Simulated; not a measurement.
## IrO2 (001), rutile: biaxial strain and the free axis

A thin film takes the in-plane lattice of its substrate and is free along the normal. How do the free axis and the stress follow the misfit? The strained cell has c along the film normal; unstrained it is a = 4.4718 Å, b = 4.4718 Å, c = 3.1536 Å, α = 90.00°, β = 90.00°, γ = 90.00°, with 6 atoms.

Calculated with an electronic-structure code, PBEsol, PAW files of the set soft_1, cutoff 600 eV, Fermi–Dirac smearing 0.05 eV, k-mesh 10×10×14, no spin polarisation, no spin-orbit coupling.

Relaxed positions at 0 %:

```
atom       x       y       z
  Ir  0.0000  0.0000  0.0000
  Ir  0.5000  0.5000  0.5000
   O  0.3088  0.3088  0.0000
   O  0.1912  0.8088  0.5000
   O  0.6912  0.6912  0.0000
   O  0.8088  0.1912  0.5000
```

```csv
ε∥ (%),a (Å),c (Å),ε⊥ (%),"σ (GPa, tension positive)"
−3,4.3376,3.2133,1.891,−16.42
−2,4.3823,3.1938,1.273,−10.42
−1,4.4271,3.1739,0.643,−4.96
0,4.4718,3.1536,0.000,−0.01
1,4.5165,3.1331,−0.652,4.50
3,4.6059,3.0908,−1.994,12.35
```

**Question.** Fit both responses and give the free strain and the stress at +2 %, a row left out above.

Least squares with y = y0 + y1 ε + y2 ε² (ε in %) gives ε⊥ = 0.001 + (−0.6475) ε + (−0.0058) ε² and σ = 0.00 + (4.784) ε + (−0.225) ε² GPa. The linear terms put the ratio of free to applied strain at −0.648 and the biaxial modulus at 478 GPa.

At +2 % the free strain comes out as −1.317 %. The run itself gives −1.317 %, so the estimate misses by 0.000 %, a rounding's worth.

The stress comes out as 8.67 GPa. The run itself gives 8.61 GPa, so the estimate misses by 0.06 GPa; the fitted rows themselves lie up to 0.06 GPa off the law.

With c as the unique axis, zero normal stress gives ε⊥/ε∥ = −2C13/C33 for relaxed atoms, so 2C13/C33 is about 0.65.

The negative ε² term means that the crystal stiffens in compression and softens in tension.

Wall times in the study that this comes from, which may hold more runs than are used here (cell relaxation, PBEsol, IrO2, 6 atoms, k-mesh 10×10×14, cutoff 600 eV): 8 runs, 30 to 81 s each, on 4 threads of Arm Neoverse N1, shared host.

[Logs are printed without paths, hosts, clocks, repeated set-up lines and the standing remarks that a program may print on its own settings, such as how far it seeks lower states.]
